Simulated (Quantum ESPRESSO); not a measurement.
Entries from a set of simulations; values are calculated unless marked as measured.

```
! title: Li2O (Fm-3m): modes at Γ and the response to a field
! method: DFT LDA, scalar-relativistic, plane waves, PseudoDojo norm-conserving pseudopotentials
! program: Quantum ESPRESSO 7.5
! settings of one run: cutoff 92 Ry, 8×8×8 k-mesh, fixed occupations, response threshold 1.00e-18, field response on, q point (0, 0, 0)
! notes: These are harmonic frequencies at zero temperature: anharmonic shifts and linewidths and thermal expansion are left out.
! space group after relaxation: Fm-3m
! volume per atom: 7.55 Å³
! gap on the k-mesh: 4.98 eV
! highest optical zone-centre mode (no LO-TO term): 562.8 cm⁻¹
! lowest optical zone-centre mode: 481.1 cm⁻¹
! highest mode moved by the LO-TO term: 741.9 cm⁻¹
! mean high-frequency dielectric constant: 2.90
! largest Born charge in size (third of the trace): 1.78 e
! mean static dielectric constant: 6.89
! imaginary optical modes at the zone centre (no q mesh in this session): none
CELL_PARAMETERS angstrom
-2.24554 0.00000 2.24554
0.00000 2.24554 2.24554
-2.24554 2.24554 0.00000
ATOMIC_POSITIONS crystal
Li 0.75000 0.75000 0.75000
Li 0.25000 0.25000 0.25000
O 0.00000 0.00000 0.00000
```

Wall times in the study that this comes from, which may hold more runs than are used here (LDA, Li2O, 3 atoms), on shared hosts:

| program | run | k-mesh | cutoff | hardware | runs | wall time |
| --- | --- | --- | --- | --- | --- | --- |
| Quantum ESPRESSO's pw.x | SCF | 6×6×6 | 92 Ry | 4 MPI ranks of Intel Xeon 6975P-C (Granite Rapids) | 1 | 2.4 s |
| Quantum ESPRESSO's pw.x | cell relaxation | 8×8×8 | 110 Ry | 4 MPI ranks of Intel Xeon 6975P-C (Granite Rapids) | 1 | 14 s |
| Quantum ESPRESSO's pw.x | SCF | 8×8×8 | 92 Ry | 4 MPI ranks of Intel Xeon 6975P-C (Granite Rapids) | 5 | 2.6 to 3.2 s each |
| Quantum ESPRESSO's ph.x | phonons by linear response | 8×8×8 | 92 Ry | 4 MPI ranks of Intel Xeon 6975P-C (Granite Rapids) | 5 | 23 to 34 s each |
| Quantum ESPRESSO's dynmat.x | zone-centre modes, IR and Raman | 8×8×8 | 92 Ry | 1 thread of Intel Xeon 6975P-C (Granite Rapids) | 2 | 0.62 to 0.64 s each |

Each time is that of one step. Some steps read the files of earlier runs, which need not all be listed here.

[Host names and launcher messages were left out of these logs when they were recorded.]

[Logs are printed without paths, hosts, clocks, repeated set-up lines and the standing remarks that a program may print on its own settings, such as how far it seeks lower states.]

[Hosts, paths, dates, database ids (printed as entryN), source tags and the programs' standing remarks are cut or masked in the printed files.]
